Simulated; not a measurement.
## Sr2GaSbO6 (I4/m): the LDA gap against the wavefunction cutoff

Aim: see how gap, energy and time of Sr2GaSbO6 (I4/m) follow the wavefunction cutoff.

Program: an electronic-structure code. Level of theory: DFT, LDA, plane waves, PAW; PAW set soft_1. Results are calculated unless marked as measured.

## Step 1: Starting point

It takes space group I4/m (No. 87, tetragonal). Conventional cell: a = 5.595 Å, b = 5.595 Å, c = 8.106 Å, α = 90.00°, β = 90.00°, γ = 90.00°. Nearest to Sr lie 12 O at 2.61 to 3.07 Å. Nearest to Ga lie 6 O at 2.00 to 2.04 Å. Nearest to Sb lie 6 O at 2.01 Å. Nearest to O lie 1 Ga at 2.00 Å and 1 Sb at 2.01 Å and 4 Sr at 2.61 to 3.07 Å. O has 1 Sb at 2.01 Å and 1 Ga at 2.04 Å and 4 Sr at 2.80 Å nearest. Farther neighbours and most contacts between anions are not listed.

The cell and positions are those that the Materials Project relaxed with its own functionals (PBE, PBE+U or r2SCAN), kept fixed. Spin-orbit coupling is left out unless a step names it.

## Step 2: Wavefunction cutoff: 190 eV

Input file input.yaml:

```yaml
crystal:
  lattice:
    - [-2.797294, 2.797294, 4.052986]
    - [2.797294, -2.797294, 4.052986]
    - [2.797294, 2.797294, -4.052986]
  atoms:
    - { symbol: Sr, position: [0.75, 0.25, 0.5] }
    - { symbol: Sr, position: [0.25, 0.75, 0.5] }
    - { symbol: Ga, position: [0.0, 0.0, 0.0] }
    - { symbol: Sb, position: [0.5, 0.5, 0.0] }
    - { symbol: O, position: [0.791948, 0.708613, 0.500561] }
    - { symbol: O, position: [0.291387, 0.791948, 0.083335] }
    - { symbol: O, position: [0.708613, 0.208052, 0.916665] }
    - { symbol: O, position: [0.208052, 0.291387, 0.499439] }
    - { symbol: O, position: [0.747908, 0.747908, 0.0] }
    - { symbol: O, position: [0.252092, 0.252092, 0.0] }
kpoints:
  mp_grid: { grid: [6, 6, 6] }
  band_path:
    path:
      - [0.0, 0.0, 0.0]
      - [0.0, 0.0, 0.5]
      - [0.25, 0.25, 0.25]
      - [0.0, 0.5, 0.0]
      - [0.5, 0.5, -0.5]
      - [0.36908746, 0.63091254, -0.36908746]
      - [-0.36908746, 0.36908746, 0.36908746]
      - [-0.23817492, 0.23817492, 0.5]
      - [0.0, 0.0, 0.1666666667]
    npoints: 1
hamiltonian:
  xc: lda
  pseudopotentials: { kind: paw, paw: { folder: soft_1 }, xc_functional: pbe }
scf:
  occupations: { method: fermi_dirac, width: 0.02 }
  n_extra_bands: 7
  max_iter: 80
output:
  eigenvalues: true
basis:
  ecutwfc: 190.0
```

On the command line:

```sh
$ dft run input.yaml --threads 24 --pin off --max-ram 82944MiB --backend cuda --events-out ev --progress --plain --runs-dir out --devices 1 --max-vram 78GiB
```

Numbers of over 12 decimals in the logs are rounded to 6 here.

The log of the run:

```text
Warning: basis.ecutwfc = 190 eV is below the records' recommended 420 eV, and the density's cutoff is lower with it unless basis.ecutrho_ratio is high enough to keep the records' density cutoff: compare with a run at a higher cutoff
scf.n_extra_bands = 7 over 42 filled bands (N_el = 84.0): the run solves 49 bands
GPUs: using 1 of 1 available (devices: 1).
Engine: dft, aarch64-unknown-linux-gnu
Pseudopotentials: kind: paw
Pseudopotential: Sr, paw, valence charge 10, recommended cutoff 420 eV (normal), soft_1/Sr.paw
Pseudopotential: Ga, paw, valence charge 13, recommended cutoff 420 eV (normal), soft_1/Ga.paw
Pseudopotential: Sb, paw, valence charge 15, recommended cutoff 420 eV (normal), soft_1/Sb.paw
Pseudopotential: O, paw, valence charge 6, recommended cutoff 420 eV (normal), soft_1/O.paw
Functional definition: SPW92
  exchange = slater_x
  correlation = pw_c
concurrent solve slots: 18 of 24 are kept, ahead of what memory takes: no pass of the eigensolver takes more rounds on 18
device memory: the entry about to start is reckoned to put 8.7 GiB on a device that reports 169.9 GiB free (of which the cap on the GPU budget leaves the run 78.0 GiB)
GPU FFT provider: cuFFT
GPU libraries: cuBLAS 13.8.1, cuFFT 12.4.0, cuSOLVER 12.3.2
GPU matrix products: emulated (plane waves: as basis.precision tells), large ones in fixed point in workspaces of 1.00 GiB
Crystal: 10 atoms, lattice volume = 126.856 Å³
Basis set: ecut = 190 eV, 733 PW (Γ)
Bands: 49, of which v1, the nominal top of the filled ones, is band 42 counted from 1 (41 counted from 0)
Symmetry: 8 space group operations
Space group: I4/m (ITA 87), of the structure as read, at distance tolerance 5.0e-5 Å
k-points: 36 of 216
Non-local potential: Sr, projectors of the file, l = 0: 3, l = 1: 2, l = 2: 2
Non-local potential: Ga, projectors of the file, l = 0: 2, l = 1: 2, l = 2: 3, l = 3: 1
Non-local potential: Sb, projectors of the file, l = 0: 2, l = 1: 2, l = 2: 2, l = 3: 1
Non-local potential: O, projectors of the file, l = 0: 2, l = 1: 2, l = 2: 1
PAW form: soft (Blöchl's): semilocal exchange-correlation on the pseudo side does not see the compensation charge
PAW frozen core: Sr, regenerated for the run's functional, and the local potential with it (the file was generated under x = pbe(κ = 0.804, μ = 0.219515), c = pbe(β = 0.066725))
PAW frozen core: Ga, regenerated for the run's functional, and the local potential with it (the file was generated under x = pbe(κ = 0.804, μ = 0.219515), c = pbe(β = 0.066725))
PAW frozen core: Sb, regenerated for the run's functional, and the local potential with it (the file was generated under x = pbe(κ = 0.804, μ = 0.219515), c = pbe(β = 0.066725))
PAW frozen core: O, regenerated for the run's functional, and the local potential with it (the file was generated under x = pbe(κ = 0.804, μ = 0.219515), c = pbe(β = 0.066725))
PAW one-centre angular grid: Sr, 110 points (default); XC on 64 Gauss nodes
PAW one-centre angular grid: Ga, 590 points (default); XC on 64 Gauss nodes
PAW one-centre angular grid: Sb, 590 points (default); XC on 64 Gauss nodes
PAW one-centre angular grid: O, 110 points (default); XC on 64 Gauss nodes
Initial density: superposition of atomic densities (chi_scale 0.1, normalization cell, long waves kept (reshape's long-wave potential 0.00 eV rms))
Initial wavefunctions: pseudopotential atomic-orbital guess
GPU buffer pool allocated for 19683 grid points (all kernels)
GPU transforms: local potential and band sums: pruned to the plane-wave sphere, on 25×25×25
Functional: x = slater, c = lda
SCF iter   1: F=—  HF=-20221.817835 eV  |F-HF|=—  |Δ(HF+E_count)|=         —  Δρ=1.83e-1  dr2=2.34e1  ethr=3.10e-3  ⟨swp⟩=8.8  Hψ=8262  notcnv=0
preconditioner: auto → Resta (q_TF=auto, 2.547 Å⁻¹)  ε∞=4.1  [insulator: Δε(μ)=0.603 eV  Ē_g=16.884 eV  σ=0.020 eV  W_gap=1.00  n_scr=26 (ndim 8)  ℏωp=29.5 eV  f_vac=0.000  D(μ)=0.00/eV (n_scr^D=0)  ε∞_Penn≈4.1]
SCF iter   2: F=—  HF=-20211.949584 eV  |F-HF|=—  |Δ(HF+E_count)|=    9.87e0  Δρ=6.42e-2  dr2=2.81e0  ethr=3.10e-3  ⟨swp⟩=4.2  Hψ=3980  notcnv=0  defer=75
SCF iter   3: F=—  HF=-20210.823223 eV  |F-HF|=—  |Δ(HF+E_count)|=    1.13e0  Δρ=2.76e-2  dr2=5.12e-1  ethr=3.10e-3  ⟨swp⟩=3.2  Hψ=2729  notcnv=0  defer=77
SCF iter   4: F=—  HF=-20210.612857 eV  |F-HF|=—  |Δ(HF+E_count)|=   2.10e-1  Δρ=3.70e-3  dr2=1.66e-2  ethr=6.10e-4  ⟨swp⟩=3.9  Hψ=3075  notcnv=0  defer=74
SCF iter   5: F=—  HF=-20210.609712 eV  |F-HF|=—  |Δ(HF+E_count)|=   3.15e-3  Δρ=1.46e-3  dr2=2.24e-3  ethr=1.97e-5  ⟨swp⟩=3.4  Hψ=3132  notcnv=0  defer=74
SCF iter   6: F=—  HF=-20210.609668 eV  |F-HF|=—  |Δ(HF+E_count)|=   4.40e-5  Δρ=9.33e-4  dr2=1.08e-3  ethr=2.67e-6  ⟨swp⟩=2.1  Hψ=2893  notcnv=0  defer=74
SCF iter   7: F=—  HF=-20210.609419 eV  |F-HF|=—  |Δ(HF+E_count)|=   2.49e-4  Δρ=1.72e-4  dr2=3.16e-5  ethr=1.28e-6  ⟨swp⟩=2.0  Hψ=2444  notcnv=0  defer=74
SCF iter   8: F=—  HF=-20210.609563 eV  |F-HF|=—  |Δ(HF+E_count)|=   1.44e-4  Δρ=3.40e-5  dr2=1.18e-6  ethr=3.76e-8  ⟨swp⟩=2.0  Hψ=2798  notcnv=0  defer=74
SCF iter   9: F=-20210.609563 eV  HF=-20210.609563 eV  |F-HF|=1.84e-8  |Δ(HF+E_count)|=   4.54e-7  Δρ=5.19e-6  dr2=4.21e-8  ethr=1.19e-10  ⟨swp⟩=12.1  Hψ=7123  notcnv=0
SCF 1 converged in 9 iterations: F = -20210.609563 eV  dr2 = 4.21e-8
[...]
device memory: the entry about to start is reckoned to put 3.0 GiB on a device that reports 169.7 GiB free (of which the cap on the GPU budget leaves the run 78.0 GiB)
NSCF: frozen V_eff on 9 k-points
SCF converged after 9 iterations
Free energy (F): -20210.609563 eV
Harris-Foulkes:  -20210.609563 eV  (|F-HF|=1.84e-8)
Internal energy: -20210.609563 eV  (E = F + TS)
E sigma→0 (E₀):  -20210.609563 eV
Fermi energy:    9.713183 eV
--- Per-component energies (eV) ---
  E_band       = -313.918226
  E_kinetic    = 1870.037812
  E_local      = -5756.897993  (includes V_loc(G=0)·N_el)
  E_nonlocal   = 1025.871972
  E_hartree    = 2393.088989
  E_xc         = -964.276738
  E_vxc        = -1046.671784  (∫ρ·V_xc dr)
  E_paw        = -12411.218412  (= ΣΔE_a)
  E_vpaw       = -1192.378526  (= ΣTr[D̂ρ^β])
  E_aug_tail   = -0.059928  (compensation charges beyond the density's cutoff)
  E_ewald      = -6370.612356
  E_core_change = 3.457091  (= ΣΔE_core)
  E_smearing   = -0.000000  (= −TS)
  E_closure    = -0.000000  (closes the sum)
  Σ components = -20210.609563   (vs F -20210.609563, Δ=0.00e0)
--- Band table (eV; the first three rows and the last of 36) ---
  k-point 0: bands = [... 38 lower, 8.8343, 8.8738, 9.3649, 9.3649, 9.9949, 14.4945, 14.5679, 14.6686, ... 3 higher]
  k-point 1: bands = [... 38 lower, 8.4900, 8.5759, 8.7150, 9.1838, 10.5519, 14.8806, 14.9556, 14.9940, ... 3 higher]
  k-point 2: bands = [... 38 lower, 8.2181, 8.3300, 8.4625, 9.0628, 12.2976, 15.7366, 15.9095, 15.9340, ... 3 higher]
  k-point 35: bands = [... 38 lower, 8.0728, 8.0728, 8.8611, 9.4299, 13.5789, 16.0576, 16.1103, 16.1320, ... 3 higher]
```

It took 1.7 s on 1 × NVIDIA GB200 (shared by 2 runs) with 24 threads of Arm Neoverse V2, shared host; peak memory 1 GiB; 10 s of CPU time.

In the SCF lines HF is the Harris–Foulkes energy and dr2 the Hartree energy of the density residual, in eV; the loop may stop once dr2 is under the threshold and the program's other checks hold. Hψ counts applications of the Hamiltonian.

Numbers from this step:

| Quantity | Value |
| --- | --- |
| gap | 0.5650 eV |
| valence top at | M |
| conduction bottom at | Γ |
| least direct gap | 0.6300 eV |

The gap is indirect, with the least direct gap 0.07 eV higher.

## Step 3: Wavefunction cutoff: 290 eV

Edit input.yaml of step 2 so:

```diff
@@ -34,3 +34,3 @@
 scf:
-  occupations: { method: fermi_dirac, width: 0.02 }
+  occupations: { method: fixed }
   n_extra_bands: 7
@@ -40,2 +40,2 @@
 basis:
-  ecutwfc: 190.0
+  ecutwfc: 290.0
```

The log of the run:

```text
[...]
GPUs: using 1 of 1 available (devices: 1).
[...]
GPU FFT provider: cuFFT
GPU libraries: cuBLAS 13.8.1, cuFFT 12.4.0, cuSOLVER 12.3.2
[...]
Crystal: 10 atoms, lattice volume = 126.856 Å³
Basis set: ecut = 290 eV, 1435 PW (Γ)
Bands: 49, of which v1, the nominal top of the filled ones, is band 42 counted from 1 (41 counted from 0)
Symmetry: 8 space group operations
[...]
--- Band table (eV; the first three rows and the last of 36) ---
  k-point 0: bands = [... 38 lower, 8.3093, 8.3093, 8.9587, 8.9587, 10.1149, 14.3493, 14.5728, 14.7006, ... 3 higher]
  k-point 1: bands = [... 38 lower, 8.2529, 8.4038, 8.6409, 8.9608, 10.8040, 14.7620, 14.9878, 15.0019, ... 3 higher]
  k-point 2: bands = [... 38 lower, 8.0274, 8.0610, 8.2307, 8.9606, 12.2808, 15.5953, 15.7433, 15.8677, ... 3 higher]
  k-point 35: bands = [... 38 lower, 7.8861, 8.1123, 8.1123, 8.9227, 13.4031, 15.7794, 15.8564, 16.0426, ... 3 higher]
[key lines of the parts left out:]
SCF converged after 10 iterations
Free energy (F): -20267.962424 eV
Fermi energy:    8.960793 eV
```

Run time: 1.9 s. Hardware: 1 × NVIDIA GB200 (shared by 2 runs) with 24 threads; peak memory 1 GiB.

This step gave:

```
gap                  : 1.154 eV
valence top at       : k = (0.000, 0.000, 0.167)
conduction bottom at : Γ
least direct gap     : 1.156 eV
```

The gap is 1.154 eV, +0.589 eV from the run before at this level.

## Step 4: Wavefunction cutoff: 420 eV (the default)

input.yaml, the sections that differ from step 3:

```yaml
kpoints:
  mp_grid: { grid: [6, 6, 6] }
  band_path:
    path:
      - [[0.0, 0.0, 0.0], [0.0, 0.0, 0.5], [0.25, 0.25, 0.25], [0.0, 0.5, 0.0], [0.0, 0.0, 0.0], [0.5, 0.5, -0.5], [0.36908746, 0.63091254, -0.36908746]]
      - [[-0.36908746, 0.36908746, 0.36908746], [0.0, 0.0, 0.0]]
      - [[0.0, 0.0, 0.5], [-0.23817492, 0.23817492, 0.5]]
      - [[0.5, 0.5, -0.23817492], [0.5, 0.5, -0.5]]
    npoints: 10
scf:
  occupations: { method: fermi_dirac, width: 0.02 }
  n_extra_bands: 7
# crystal, hamiltonian, output: as in step 3
# basis: removed
```

The log of the run:

```text
[...]
GPUs: using 1 of 1 available (devices: 1).
[...]
GPU FFT provider: cuFFT
GPU libraries: cuBLAS 13.8.1, cuFFT 12.4.0, cuSOLVER 12.3.2
[...]
Crystal: 10 atoms, lattice volume = 126.856 Å³
Basis set: ecut = 420 eV, 2469 PW (Γ)
Bands: 49, of which v1, the nominal top of the filled ones, is band 42 counted from 1 (41 counted from 0)
Symmetry: 8 space group operations
[...]
--- Band table (eV; the first three rows and the last of 36) ---
  k-point 0: bands = [... 38 lower, 8.3307, 8.3307, 8.9368, 8.9368, 10.1453, 14.3518, 14.5937, 14.7209, ... 3 higher]
  k-point 1: bands = [... 38 lower, 8.2489, 8.3978, 8.6240, 8.9395, 10.8339, 14.7627, 15.0058, 15.0202, ... 3 higher]
  k-point 2: bands = [... 38 lower, 8.0288, 8.0496, 8.2221, 8.9309, 12.3129, 15.5993, 15.7652, 15.8771, ... 3 higher]
  k-point 35: bands = [... 38 lower, 7.8916, 8.1095, 8.1095, 8.9026, 13.4380, 15.7789, 15.8671, 16.0599, ... 3 higher]
[key lines of the parts left out:]
SCF converged after 10 iterations
Free energy (F): -20271.195226 eV
Fermi energy:    9.565021 eV
```

It took 3 s on 1 × NVIDIA GB200 (shared by 2 runs) with 24 threads; peak memory 0.97 GiB.

Numbers from this step:

```
gap                  : 1.206 eV
valence top at       : k = (0.000, 0.000, 0.167)
conduction bottom at : Γ
least direct gap     : 1.209 eV
```

The gap is 1.206 eV, +0.052 eV from the run before at this level.

## Step 5: Wavefunction cutoff: 630 eV

input.yaml, the sections that differ from step 4:

```yaml
kpoints:
  mp_grid: { grid: [6, 6, 6] }
  band_path:
    path:
      - [0.0, 0.0, 0.0]
      - [0.0, 0.0, 0.5]
      - [0.25, 0.25, 0.25]
      - [0.0, 0.5, 0.0]
      - [0.5, 0.5, -0.5]
      - [0.36908746, 0.63091254, -0.36908746]
      - [-0.36908746, 0.36908746, 0.36908746]
      - [-0.23817492, 0.23817492, 0.5]
      - [0.0, 0.0, 0.1666666667]
    npoints: 1
scf:
  occupations: { method: fixed }
  n_extra_bands: 7
  max_iter: 80
basis:
  ecutwfc: 630.0
# crystal, hamiltonian, output: as in step 4
```

The log of the run:

```text
[...]
GPUs: using 1 of 1 available (devices: 1).
[...]
GPU FFT provider: cuFFT
GPU libraries: cuBLAS 13.8.1, cuFFT 12.4.0, cuSOLVER 12.3.2
[...]
Crystal: 10 atoms, lattice volume = 126.856 Å³
Basis set: ecut = 630 eV, 4581 PW (Γ)
Bands: 49, of which v1, the nominal top of the filled ones, is band 42 counted from 1 (41 counted from 0)
Symmetry: 8 space group operations
[...]
--- Band table (eV; the first three rows and the last of 36) ---
  k-point 0: bands = [... 38 lower, 8.3307, 8.3307, 8.9364, 8.9364, 10.1461, 14.3516, 14.5934, 14.7205, ... 3 higher]
  k-point 1: bands = [... 38 lower, 8.2490, 8.3978, 8.6239, 8.9394, 10.8349, 14.7625, 15.0055, 15.0200, ... 3 higher]
  k-point 2: bands = [... 38 lower, 8.0287, 8.0496, 8.2220, 8.9306, 12.3139, 15.5991, 15.7658, 15.8767, ... 3 higher]
  k-point 35: bands = [... 38 lower, 7.8924, 8.1095, 8.1095, 8.9026, 13.4391, 15.7788, 15.8672, 16.0609, ... 3 higher]
[key lines of the parts left out:]
SCF converged after 10 iterations
Free energy (F): -20271.229846 eV
Fermi energy:    8.939383 eV
```

The job ended after 2.1 s (1 × NVIDIA GB200 (shared by 2 runs) with 24 threads; peak memory 1 GiB).

This step gave:

```
gap                  : 1.207 eV
valence top at       : k = (0.000, 0.000, 0.167)
conduction bottom at : Γ
least direct gap     : 1.210 eV
```

The gap is 1.207 eV, +0.001 eV from the run before at this level.

## Step 6: The series

Differences are against the last row; a negative gap means that bands overlap, and a run with a band path holds that path's time. Times are wall times on 1 × NVIDIA GB200 (shared by 2 runs) with 24 threads of Arm Neoverse V2, shared host, good to a factor of about two.

```csv
wavefunction cutoff,gap (eV),direct gap (eV),gap error (eV),energy error (meV/atom),irreducible k,time
190 eV,0.565,0.630,−0.642,+6062.0,36,1.7 s
290 eV,1.154,1.156,−0.053,+326.7,36,1.9 s
420 eV,1.206,1.209,−0.001,+3.5,36,3 s
630 eV,1.207,1.210,+0.000,+0.0,36,2.1 s
```

## Step 7: What came out

```
190 eV : 0.565 eV
290 eV : 1.154 eV
420 eV : 1.206 eV
630 eV : 1.207 eV
```

The gap holds to 0.02 eV from 420 eV on. At 190 eV the gap is off by −0.642 eV and the energy by +6062 meV/atom.

[Paths, hosts, dates, memory and timing lines, banners, echoed tables and standing remarks are left out of the program output.]

[Logs are printed without paths, hosts, clocks, repeated set-up lines and the standing remarks that a program may print on its own settings, such as how far it seeks lower states.]

[Runs of the session that timed out or met a known fault of the program may be left out.]

[Cells called generated may have been cut or substituted from an entry of the Crystallography Open Database or the Materials Project.]

[Hosts, paths, dates, database ids (printed as entryN), source tags and the programs' standing remarks are cut or masked in the printed files.]
